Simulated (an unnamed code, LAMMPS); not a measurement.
## Liquid mixture of sulfolane and H2O at 300 K (192 atoms): a reference run and its variants

Density of this cell: 1.25 g/cm³. The cell holds 192 atoms: 28 O, 12 S, 48 C and 104 H. Its edges and angles: a = 12.640 Å, b = 12.640 Å, c = 12.640 Å, α = 90.0°, β = 90.0°, γ = 90.0°. 12 sulfolane, 4 H2O placed at random, at 1.25 g/cm³; overlaps pushed apart, then 10 ps at 450 K with MMFF94 bonds, angles, torsions, charges and radii (Halgren, J. Comput. Chem. 17, 490 (1996)) in harmonic and 12-6 forms; SPC/E water (Berendsen, Grigera and Straatsma, J. Phys. Chem. 91, 6269 (1987)). Snapshot after 20 ps at 300 K and fixed volume.

Geometry: as built.

Reference run: Kohn-Sham DFT, PBE+D3(BJ), PAW (set soft_2), plane waves (unnamed code), cutoff 420 eV, Γ point, fixed occupations.

```
r.m.s. force component                           : 0.9113 eV/Å
pressure                                         : 4.214 GPa
gap (highest filled to lowest empty level) : 4.736 eV
SCF cycles                                       : 11
time                                             : 9.6 s on 8 threads of Intel Xeon 6975P-C (Granite Rapids), shared host
```

Variants, in no order:
A. functional RPBE+D3(BJ)
B. cutoff 500 eV
C. functional BLYP+D3(BJ)

**Question.** Rank the variants by how far their forces lie from the reference's, least first.

B, A, C.

```
                  variant  Δ force, r.m.s. (meV/Å)  share of r.m.s. force (%)
         B. cutoff 500 eV                     4.35                      0.477
A. functional RPBE+D3(BJ)                     72.8                       7.99
C. functional BLYP+D3(BJ)                      145                       15.9
```

[Logs are printed without paths, hosts, clocks, repeated set-up lines and the standing remarks that a program may print on its own settings, such as how far it seeks lower states.]

[Hosts, paths, dates, database ids (printed as entryN), source tags and the programs' standing remarks are cut or masked in the printed files.]

[The MMFF94 radii named for the starting cell were scaled by 0.96; in molecules described by MMFF94, hydrogen bound to N, O or S took a small fixed 12-6 site in their place.]
